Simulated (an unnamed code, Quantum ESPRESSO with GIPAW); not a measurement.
# 19F NMR parameters across crystals

All values are calculated: GIPAW with PBEsol, plane-wave PAW files from pslibrary 1.0.0 recipes, without spin-orbit coupling and without the macroscopic shape term, which differs by a few ppm between crystals (Quantum ESPRESSO with GIPAW, a patched development version). 

Some cells are computed entries of the Materials Project and may be hypothetical forms.

One F site from each crystal (a cation's neighbours lie within 1.2 to 1.3 times its shortest bond, with room for larger anions, an anion's are the cations that count it, and covalent partners count by their radii):

| crystal | space group | surroundings | neighbours | mean bond (Å) | σ_iso (ppm) | span (ppm) |
| --- | --- | --- | --- | --- | --- | --- |
| BeF2 | I-43m | bound to Be2 | 2 | 1.549 | 360.1 | 57.3 |
| Li3AlF6 | Fm-3m | bound to AlLi5 | 6 | 2.351 | 314.9 | 45.5 |
| KBF4 | Pnma | bound to BK3 | 4 | 2.694 | 304.9 | 73.4 |
| LiCaAlF6 | P-31c | bound to AlLiCa | 3 | 2.028 | 290.1 | 103.6 |
| CaAlF5 | C2/c | bound to AlCa | 2 | 1.978 | 282.7 | 171.8 |
| KCaF3 | P2_1/m | bound to Ca2K3 | 5 | 2.675 | 236.6 | 189.9 |
| CF4 | C2/c | bound to C | 1 | 1.335 | 201.5 | 167.0 |
| NaAsF6 | Fm-3m | bound to AsNa | 2 | 1.992 | 169.4 | 312.9 |
| NaAsF6 | R-3 | bound to AsNa | 2 | 2.027 | 152.9 | 314.5 |
| LiAsF6 | R-3 | bound to AsLi | 2 | 1.880 | 146.8 | 308.8 |
| KAsF6 | R-3 | bound to AsK2 | 3 | 2.522 | 137.6 | 317.3 |
| CsBrF6 | R-3 | bound to BrCs2 | 3 | 2.737 | -24.8 | 359.9 |

Ranges by kind of site: AsNa: 152.9 to 169.4 ppm (2 sites).

**Question.** Estimate the values for two more sites:

```csv
crystal,space group,surroundings,neighbours,mean bond (Å)
C2HF,C2/c,bound to C,1,1.343
CBrF3,P2_1/c,bound to C,1,1.337
```

Calculated:

```csv
crystal,space group,surroundings,neighbours,mean bond (Å),σ_iso (ppm),span (ppm)
C2HF,C2/c,bound to C,1,1.343,304.4,209.6
CBrF3,P2_1/c,bound to C,1,1.337,144.9,174.7
```

C2HF (C2/c) differs by 103.0 ppm from the one listed site of the same kind. CBrF3 (P2_1/c) differs by 56.6 ppm from the one listed site of the same kind.

Measured cost of this study's runs, whether or not they are used above (PBEsol), on shared hosts:

| program | run | formula | atoms | k-mesh | cutoff | hardware | runs | wall time |
| --- | --- | --- | --- | --- | --- | --- | --- | --- |
| unnamed code | SCF and fields at the nuclei | various | 8 to 24 | 3×2×3 to 4×4×4 | 420 eV | 4 threads of Arm Neoverse V1 | 9 | 1.1 to 5.9 s each |
| unnamed code | SCF and fields at the nuclei | CF4; NaAsF6 | 8 to 10 | 4×4×4 to 5×5×3 | 420 eV | 4 threads of Arm Neoverse V2 | 2 | 1.3 to 1.6 s each |
| unnamed code | SCF and fields at the nuclei | CBrF3 | 20 | 3×3×3 | 420 eV | 8 threads of Arm Neoverse N1 | 1 | 4.8 s |
| unnamed code | SCF and fields at the nuclei | BeF2 | 18 | 3×3×3 | 420 eV | 4 threads of Arm Neoverse N1 | 1 | 6.2 s |
| unnamed code | SCF and fields at the nuclei | NaAsF6 | 8 | 4×4×4 | 420 eV | 4 threads of AMD EPYC 9R45 (Zen 5) | 1 | 6.2 s |

Each time is that of one step. Some steps read the files of earlier runs, which need not all be listed here.

[Logs are printed without paths, hosts, clocks, repeated set-up lines and the standing remarks that a program may print on its own settings, such as how far it seeks lower states.]

[Hosts, paths, dates, database ids (printed as entryN), source tags and the programs' standing remarks are cut or masked in the printed files.]

[This study's Quantum ESPRESSO runs used a patched development version (8.0dev).]
